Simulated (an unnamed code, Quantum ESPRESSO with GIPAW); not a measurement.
# Does the H···O distance set the 1H shift?

All values are calculated: GIPAW with PBEsol, plane-wave PAW files from pslibrary 1.0.0 recipes, without spin-orbit coupling (Quantum ESPRESSO with GIPAW, a patched development version). Shifts follow from reference lines fitted to measured solids with this functional and these files. 1H: δ = (29.71 − σ) / 1.204, zero at TMS, fitted to 11 measured values, from Ca(BH4)2, Ca(OH)2, CsH2PO4, LiBH4, LiH, MgH2, NaH, NaOH and NH4H2PO4, with a scatter of 0.61 ppm r.m.s., with σ taken with the shape term of a sphere. Kinds of site that fitted badly were split off after the misses were seen, so the scatter is that of the points kept. Spans are on the shift scale, from tensors without the shape term.

Some cells are computed entries of the Materials Project and may be hypothetical forms.

The usual account: A short hydrogen bond lengthens O–H and draws density off the proton, which deshields it. The table holds 20 sites of 11 crystals, from the Crystallography Open Database or the Materials Project.

| crystal | space group | surroundings | H···O distance (Å) | 1H shift (ppm) |
| --- | --- | --- | --- | --- |
| H2SeO3 | P2_12_12_1 | bound to O, H bond to O at 1.49 Å | 1.490 | 12.36 |
| CH2O3 | Cmcm | bound to O, H bond to O at 1.53 Å | 1.526 | 11.92 |
| CH2O2 | Pna2_1 | bound to O, H bond to O at 1.57 Å | 1.567 | 11.34 |
| SrH4O3 | P2_1 | bound to O, H bond to O at 1.59 Å | 1.594 | 8.40 |
| LiH3O2 | C2/m | bound to O, H bond to O at 1.61 Å | 1.612 | 8.33 |
| H2SeO3 | P2_12_12_1 | bound to O, H bond to O at 1.63 Å | 1.630 | 10.20 |
| Zn(OH)2 | P2_12_12_1 | bound to O, H bond to O at 1.72 Å | 1.722 | 6.18 |
| CH3O3 | P2_1/c | bound to O, H bond to O at 1.74 Å | 1.742 | 7.37 |
| CaSO4·2H2O | C2/c | bound to O, H bond to O at 1.78 Å | 1.778 | 4.96 |
| Be(OH)2 | P2_12_12_1 | bound to O, H bond to O at 1.78 Å | 1.781 | 5.23 |
| CH3O3 | P2_1/c | bound to O, H bond to O at 1.86 Å | 1.859 | 5.84 |
| CaSO4·2H2O | C2/c | bound to O, H bond to O at 1.86 Å | 1.863 | 3.94 |
| Al(OH)3 | P1 | bound to O, H bond to O at 1.89 Å | 1.893 | 4.47 |
| Al2Si2O5(OH)4 | Cm | bound to O, H bond to O at 1.95 Å | 1.949 | 3.01 |
| Al(OH)3 | P1 | bound to O, H bond to O at 2.18 Å | 2.180 | 2.58 |
| Al2Si2O5(OH)4 | Cm | bound to O, H bond to O at 2.21 Å | 2.210 | 2.08 |
| LiH3O2 | C2/m | bound to O, H bond to O at 2.22 Å | 2.222 | 0.66 |
| Al(OH)3 | P1 | bound to O, H bond to O at 2.26 Å | 2.259 | 2.50 |
| SrH4O3 | P2_1 | bound to O, H bond to O at 2.33 Å | 2.331 | 0.91 |
| SrH4O3 | P2_1 | bound to O, H bond to O at 2.40 Å | 2.399 | 1.18 |

**Question.** How well does a straight line hold, and what does it predict for these two sites?

| crystal | space group | surroundings | H···O distance (Å) |
| --- | --- | --- | --- |
| Zn(OH)2 | P2_12_12_1 | bound to O, H bond to O at 1.76 Å | 1.758 |
| Be(OH)2 | P2_12_12_1 | bound to O, H bond to O at 1.80 Å | 1.798 |

Least squares gives y = 28.205 − 12.0 x, with r = -0.93 and a scatter of 1.4 ppm r.m.s. over a range of 11.7. The sign is the one that the account expects, and the rule is tight on these points. Farthest from the line is H2SeO3 (bound to O, H bond to O at 1.49 Å), by +2.01.

| crystal | from the line | calculated | miss |
| --- | --- | --- | --- |
| Zn(OH)2, P2_12_12_1, x = 1.758 | 7.14 | 6.01 | -1.13 |
| Be(OH)2, P2_12_12_1, x = 1.798 | 6.65 | 5.05 | -1.61 |

Both lie within twice the scatter. The plain mean of the fitted values, 5.67, would have missed by -0.33 and +0.63, so the line did no better than the mean here. These are static structures at 0 K.

Wall times in the study that this comes from, which may hold more runs than are used here (PBEsol), on shared hosts:

| program | run | formula | atoms | k-mesh | cutoff | hardware | runs | wall time |
| --- | --- | --- | --- | --- | --- | --- | --- | --- |
| unnamed code | SCF and fields at the nuclei | various | 12 to 28 | 2×5×3 to 4×4×6 | 420 eV | 4 threads of Arm Neoverse V2 | 5 | 2.1 to 6.4 s each |
| unnamed code | SCF and fields at the nuclei | various | 17 to 24 | 4×3×2 to 5×5×3 | 420 eV | 4 threads of Arm Neoverse V1 | 5 | 2.6 to 8.6 s each |
| unnamed code | SCF and fields at the nuclei | H2CO3 | 12 | 4×4×3 | 420 eV | 4 threads of Arm Neoverse N1 | 1 | 2.3 s |

Each time is that of one step. Some steps read the files of earlier runs, which need not all be listed here.

[Hosts, paths, dates, database ids (printed as entryN), source tags and the programs' standing remarks are cut or masked in the printed files.]

[This study's Quantum ESPRESSO runs used a patched development version (8.0dev).]
